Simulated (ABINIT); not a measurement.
# A GW chain in ABINIT: SbSI (Pna2_1), part 2 of 2

Wanted: ground state, empty states, screening and self-energy for SbSI (Pna2_1).

ABINIT 10.8.3; LDA and many-body steps on it, plane waves. Known limits of the many-body steps: not at the basis limit; no spin-orbit coupling; coarse k mesh.

So far. Step 2 (Ground state): The gap is indirect, with the least direct gap 0.04 eV higher. Step 3 (Empty states on the mesh, 2×1×4 mesh, 267 bands): On this mesh the gap is 1.919 eV. The earlier step found 1.625 eV, so this mesh misses an edge.

**4. Screening, 2×1×4 mesh, 243 bands, screening to 89.8 eV**

The RPA dielectric matrix is built and inverted for each q.

This step: RPA screening on LDA, plane waves, norm-conserving pseudopotentials.

Contents of run.abi:

```
acell 3*1.0 Angstrom
rprim 
  9.150549000000 0.000000000000 0.000000000000
  0.000000000000 10.702902000000 0.000000000000
  0.000000000000 0.000000000000 4.143220000000
ntypat 3
znucl 51 16 53
natom 12
typat 1 1 1 1 2 2 2 2 3 3 3 3
xred 
  0.604376000000 0.377816000000 0.281016000000
  0.395624000000 0.622184000000 0.781016000000
  0.895624000000 0.877816000000 0.781016000000
  0.104376000000 0.122184000000 0.281016000000
  0.350023000000 0.459803000000 0.267326000000
  0.649977000000 0.540197000000 0.767326000000
  0.149977000000 0.959803000000 0.767326000000
  0.850023000000 0.040197000000 0.267326000000
  0.009848000000 0.682230000000 0.260958000000
  0.990152000000 0.317770000000 0.760958000000
  0.490152000000 0.182230000000 0.760958000000
  0.509848000000 0.817770000000 0.260958000000
pp_dirpath "pseudos"
pseudos "Sb.upf, S.upf, I.upf"
ecut 40
ngkpt 2 1 4
nshiftk 1
shiftk 0 0 0
kptopt 1
chksymbreak 0
istwfk *1
occopt 1
irdwfk 1
optdriver 3
nband 243
ecuteps 3.3
inclvkb 2
awtr 1
symchi 1
indata_prefix "in"
outdata_prefix "out"
tmpdata_prefix "tmp"
```

Launch:

```sh
> OMP_NUM_THREADS=1 mpirun -n 4 abinit run.abi > log
```

Numbers of over 12 decimals in the logs are rounded to 6 here.

Output:

```text
.Version 10.8.3 of ABINIT. v10.8.2 released Aug 2026.

 Symmetries : space group Pn a 2_1 (# 33); Bravais oP (primitive ortho.)
[... echo of the input left out ...]
== DATASET  1 ==================================================================
-   mpi_nproc: 4, omp_nthreads: 1 (-1 if OMP is not activated)

--- !DatasetInfo
iteration_state: {dtset: 1, }
dimensions: {natom: 12, nkpt: 6, mband: 243, nsppol: 1, nspinor: 1, nspden: 1, mpw: 33148, }
cutoff_energies: {ecut:  40.0, pawecutdg:  -1.0, }
electrons: {nelect:   1.84000000E+02, charge:   0.00000000E+00, occopt:   1.00000000E+00, tsmear:   1.00000000E-02, }

 SCREENING: Calculation of the susceptibility and dielectric matrices

 Based on a program developped by R.W. Godby, V. Olevano, G. Onida, and L. Reining.
 Incorporated in ABINIT by V. Olevano, G.-M. Rignanese, and M. Torrent.
.Using double precision arithmetic ; gwpc =  8

[... cell and pseudopotentials left out ...]
--------------------------------------------------------------------------------

 ==== K-mesh for the wavefunctions ====
 Number of points in the irreducible wedge :     6
[... list of points left out ...]
 Together with  4 symmetry operations and time-reversal symmetry
 yields     8 points in the full Brillouin Zone.

 ==== Q-mesh for the screening function ====
 Number of points in the irreducible wedge :     6
[... list of points left out ...]
 Together with  4 symmetry operations and time-reversal symmetry
 yields     8 points in the full Brillouin Zone.

 setmesh: FFT mesh size selected  =    72x   80x   30
          total number of points  =       172800

 vcoul_init : cutoff-mode = AUXILIARY_FUNCTION
 q-points for optical limit:   1
     1)      0.000010    0.000020    0.000030

- screening: taking advantage of time-reversal symmetry
- Maximum band index for partially occupied states nbvw = 92
- Remaining bands to be divided among processors   nbcw = 151
- Number of bands treated by each node ~37

 Number of electrons calculated from density =  184.0000; Expected =  184.0000
 average of density, n =  0.067195
 r_s =    1.5259
 omega_plasma =   25.0048 [eV]

 calculating chi0 at frequencies [eV] :
  1    0.000000E+00    0.000000E+00
  2    0.000000E+00    2.500477E+01

--------------------------------------------------------------------------------
  q-point number  1        q = ( 0.000000, 0.000000, 0.000000) [r.l.u.]
--------------------------------------------------------------------------------
[... chi0 elements left out ...]
 For q-point:  0.000010 0.000020 0.000030
  dielectric constant =  11.0076
  dielectric constant without local fields =  12.8468

  Average fulfillment of the sum rule on Im[epsilon] for q-point    1 :     37.24  [%]
[... wings left out ...]
  q-point number  2        q = ( 0.500000, 0.000000, 0.000000) [r.l.u.]
--------------------------------------------------------------------------------
[... chi0 elements left out ...]
  Average fulfillment of the sum rule on Im[epsilon] for q-point    2 :     40.70  [%]

 [... 4 further q-points ...]
```

It took 30 min on 4 MPI ranks of Arm Neoverse V1, shared host; peak memory 12 GiB; 2 h of CPU time.

Numbers from this step:

| Property | Result |
| --- | --- |
| ε∞ with local fields, on this mesh, along the program's q direction | 11.01 |
| the same without local fields | 12.85 |
| plasma frequency | 25.00 eV |
| plane waves in the screening matrix | 789 |

Local fields lower ε∞ by 14 %. On a Γ-centred mesh this coarse the value itself is usually too large, while a short band sum pulls it down.

**5. Self-energy, 2×1×4 mesh, 243 bands, screening to 89.8 eV**

The self-energy is evaluated for the states that the input lists, and the levels follow from it, in one-shot runs by the linearised quasiparticle equation.

This step: G0W0 on LDA, plane waves, norm-conserving pseudopotentials.

Edit run.abi of step 4 so:

```diff
@@ -33,8 +33,17 @@
 irdwfk 1
-optdriver 3
+optdriver 4
 nband 243
+gwcalctyp 0
+ecutsigx 40
+symsigma 1
+nkptgw 2
+kptgw 
+  0.5000000000 0.0000000000 0.0000000000
+  0.0000000000 0.0000000000 0.0000000000
+bdgw 
+  91 94
+  91 94
 ecuteps 3.3
-inclvkb 2
-awtr 1
-symchi 1
+irdscr 1
+ppmodel 1
 indata_prefix "in"
@@ -42 +51,2 @@
 tmpdata_prefix "tmp"
+gwmem 10
```

Output:

```text
.Version 10.8.3 of ABINIT. v10.8.2 released Aug 2026.

 Symmetries : space group Pn a 2_1 (# 33); Bravais oP (primitive ortho.)
[... echo of the input left out ...]
== DATASET  1 ==================================================================
-   mpi_nproc: 4, omp_nthreads: 1 (-1 if OMP is not activated)

--- !DatasetInfo
iteration_state: {dtset: 1, }
dimensions: {natom: 12, nkpt: 6, mband: 243, nsppol: 1, nspinor: 1, nspden: 1, mpw: 33148, }
cutoff_energies: {ecut:  40.0, pawecutdg:  -1.0, }
electrons: {nelect:   1.84000000E+02, charge:   0.00000000E+00, occopt:   1.00000000E+00, tsmear:   1.00000000E-02, }

 SIGMA: Calculation of the GW corrections

 Based on a program developped by R.W. Godby, V. Olevano, G. Onida, and L. Reining.
 Incorporated in ABINIT by V. Olevano, G.-M. Rignanese, and M. Torrent.
.Using double precision arithmetic ; gwpc =  8

[... cell and pseudopotentials left out ...]
--------------------------------------------------------------------------------

 ==== K-mesh for the wavefunctions ====
 Number of points in the irreducible wedge :     6
[... list of points left out ...]
 Together with  4 symmetry operations and time-reversal symmetry
 yields     8 points in the full Brillouin Zone.

 ==== Q-mesh for screening function ====
 Number of points in the irreducible wedge :     6
[... list of points left out ...]
 Together with  4 symmetry operations and time-reversal symmetry
 yields     8 points in the full Brillouin Zone.

 vcoul_init : cutoff-mode = AUXILIARY_FUNCTION
 q-points for optical limit:   1
     1)      0.000010    0.000020    0.000030
 setmesh: FFT mesh size selected  =   108x  120x   48
          total number of points  =       622080

 Number of electrons calculated from density =  184.0000; Expected =  184.0000
 average of density, n =  0.067195
 r_s =    1.5259
 omega_plasma =   25.0048 [eV]

 === KS Band Gaps ===
  >>>> For spin  1
   Minimum direct gap =   1.9766 [eV], located at k-point      :   0.0000  0.0000  0.0000
   Fundamental gap    =   1.9194 [eV], Top of valence bands at :   0.5000  0.0000  0.0000
                                       Bottom of conduction at :   0.0000  0.0000  0.0000
 SIGMA fundamental parameters:
 PLASMON POLE MODEL  1
 number of plane-waves for SigmaX                33023
 number of plane-waves for SigmaC and W            789
 number of plane-waves for wavefunctions         33023
 number of bands                                   243
 number of independent spin polarizations            1
 number of spinorial components                      1
 number of k-points in IBZ                           6
 number of q-points in IBZ                           6
 number of symmetry operations                       4
 number of k-points in BZ                            8
 number of q-points in BZ                            8
 number of frequencies for dSigma/dE                 9
 frequency step for dSigma/dE [eV]                0.25
 number of omega for Sigma on real axis              0
 max omega for Sigma on real axis  [eV]           0.00
 zcut for avoiding poles [eV]                     0.10

 EPSILON^-1 parameters (SCR file):
 dimension of the eps^-1 matrix on file            789
 dimension of the eps^-1 matrix used               789
 number of plane-waves for wavefunctions         33023
 number of bands                                   243
 number of q-points in IBZ                           6
 number of frequencies                               2
 number of real frequencies                          1
 number of imag frequencies                          1

 matrix elements of self-energy operator (all in [eV])

 Perturbative Calculation

--- !SelfEnergy_ee
iteration_state: {dtset: 1, }
kpoint     : [   0.500,    0.000,    0.000, ]
spin       : 1
KS_gap     :    2.161
QP_gap     :    3.337
Delta_QP_KS:    1.176
data: !SigmaeeData |
     Band     E0 <VxcDFT>   SigX SigC(E0)      Z dSigC/dE  Sig(E)    E-E0       E
       91   2.475 -12.932 -15.586   2.436   0.776  -0.289 -13.101  -0.169   2.305
       92   2.475 -12.932 -15.586   2.436   0.776  -0.289 -13.101  -0.169   2.305
       93   4.636 -11.783  -7.821  -2.691   0.792  -0.263 -10.776   1.007   5.642
       94   4.636 -11.783  -7.821  -2.691   0.792  -0.263 -10.776   1.007   5.642

--- !SelfEnergy_ee
iteration_state: {dtset: 1, }
kpoint     : [   0.000,    0.000,    0.000, ]
spin       : 1
KS_gap     :    1.977
QP_gap     :    2.981
Delta_QP_KS:    1.005
data: !SigmaeeData |
     Band     E0 <VxcDFT>   SigX SigC(E0)      Z dSigC/dE  Sig(E)    E-E0       E
       91   2.245 -12.662 -15.336   2.467   0.774  -0.291 -12.822  -0.160   2.086
       92   2.417 -12.911 -15.246   2.287   0.772  -0.295 -12.948  -0.037   2.380
       93   4.394 -11.948  -8.240  -2.485   0.792  -0.263 -10.980   0.968   5.362
       94   4.419 -12.250  -8.900  -2.282   0.796  -0.257 -11.401   0.849   5.268

== END DATASET(S) ==============================================================
================================================================================

 -outvars: echo values of variables after computation  --------
           etotal      0.0000000000E+00
            nband         243
             nkpt           6
          spgroup          33
 [... the other variables as echoed above ...]

 Calculation completed.
```

It took 1.8 min on 4 MPI ranks; peak memory 2.6 GiB.

This step gave:

```yaml
g0w0_gap_on_the_points_computed: 2.888 eV
starting_gap_on_the_mesh: 1.919 eV
k_of_the_valence_top: 0, 0, 0
k_of_the_conduction_bottom: 0, 0, 0
z_at_the_valence_top: 0.772
z_at_the_conduction_bottom: 0.796
least_direct_g0w0_gap_on_the_computed_points: 2.888 eV
```

The gap on the mesh goes from 1.92 eV to 2.89 eV, a correction of +0.97 eV. The start differs from the 1.63 eV found before because the two sample other k points.

Limits: finite bands, cutoff and mesh; no spin-orbit coupling; coarse k mesh. v1 is the top filled band, c1 the lowest empty one. The levels before and after the correction (eV, zero at the valence-band top of each column):

```
           conduction bottom  valence top
Kohn-Sham               1.92         0.00
     G0W0               2.89         0.00
```

```
           level  energy (eV)
Kohn-Sham   Γ v2       -0.229
Kohn-Sham   Γ v1       -0.057
Kohn-Sham   Γ c1        1.919
Kohn-Sham   Γ c2        1.944
     G0W0   Γ v2       -0.294
     G0W0   Γ v1        0.000
     G0W0   Γ c1        2.982
     G0W0   Γ c2        2.888
```

**6. Where the time went**

Times are wall times on 4 MPI ranks of Arm Neoverse V1, shared host, good to a factor of about two.

```
                    step     time  share  memory (GiB)
            ground state   13 min   20 %           1.3
empty states on the mesh   22 min   33 %           1.6
               screening   30 min   44 %            12
             self-energy  1.8 min    3 %           2.6
```

**7. Outcome**

```
LDA gap                              : 1.63 eV, indirect (only 45 meV under the direct gap)
G0W0 gap on the mesh                 : 2.89 eV
G0W0 gap over the zone (rigid shift) : 2.59 eV
GW settings                          : 2×1×4 mesh, 243 bands, screening to 89.8 eV, Godby-Needs plasmon pole
known limits                         : not at the basis limit; no spin-orbit coupling; coarse k mesh
```

**Reading.** G0W0 moves the gap on the mesh from 1.92 eV to 2.89 eV (+0.97 eV), with Z of 0.77 and 0.80 at the edges. The mesh misses the band edges by 0.29 eV in all; a rigid shift gives 2.59 eV for the zone. Local fields lower the RPA ε∞ on this mesh from 12.85 to 11.01; a Γ-centred mesh this coarse tends to raise both, most where the direct gap is narrow, while a short band sum lowers them. Only 2 of the mesh's irreducible points were corrected, so a valley elsewhere could overtake. Against experiment, by G0W0@LDA: the gap of 2.59 eV lies +0.59 eV from the measured 2 eV (indirect, 80 K, quoted 2022). The calculation has static nuclei and no excitons; a measured gap holds zero-point and thermal motion, which mostly lowers it. Bands and cutoff are finite, so the gap is not at the basis limit. The miss can reach some tenths of an eV and take either sign; the mesh is an error of its own. In the G0W0 run levels were corrected at 2 k points alone, so a gap called «on the mesh» is the least over those, and an edge elsewhere would be missed. A denser mesh or path gives a starting gap of 1.63 eV: the GW mesh misses a band edge, so its gaps are not the fundamental one. The 2×1×4 mesh is coarse for this cell, which bears on the long-range parts of exchange and screening. The many-body steps are scalar-relativistic: spin-orbit coupling is not in them.

[Paths, hosts, dates, memory and timing lines, banners, echoed tables and standing remarks are left out of the program output.]

[Logs are printed without paths, hosts, clocks, repeated set-up lines and the standing remarks that a program may print on its own settings, such as how far it seeks lower states.]

[Runs of the session that timed out or met a known fault of the program may be left out.]

[Hosts, paths, dates, database ids (printed as entryN), source tags and the programs' standing remarks are cut or masked in the printed files.]

[G0W0 gaps are taken among the corrected bands and points alone; a level outside them can change the order at an edge.]

[Where the unnamed code stands beside ABINIT at settings called matched, ABINIT's density can come from a denser mesh and the files from another edition; pairs whose starting gaps differed by over 0.03 eV were left out, so agreement reads better than it is.]
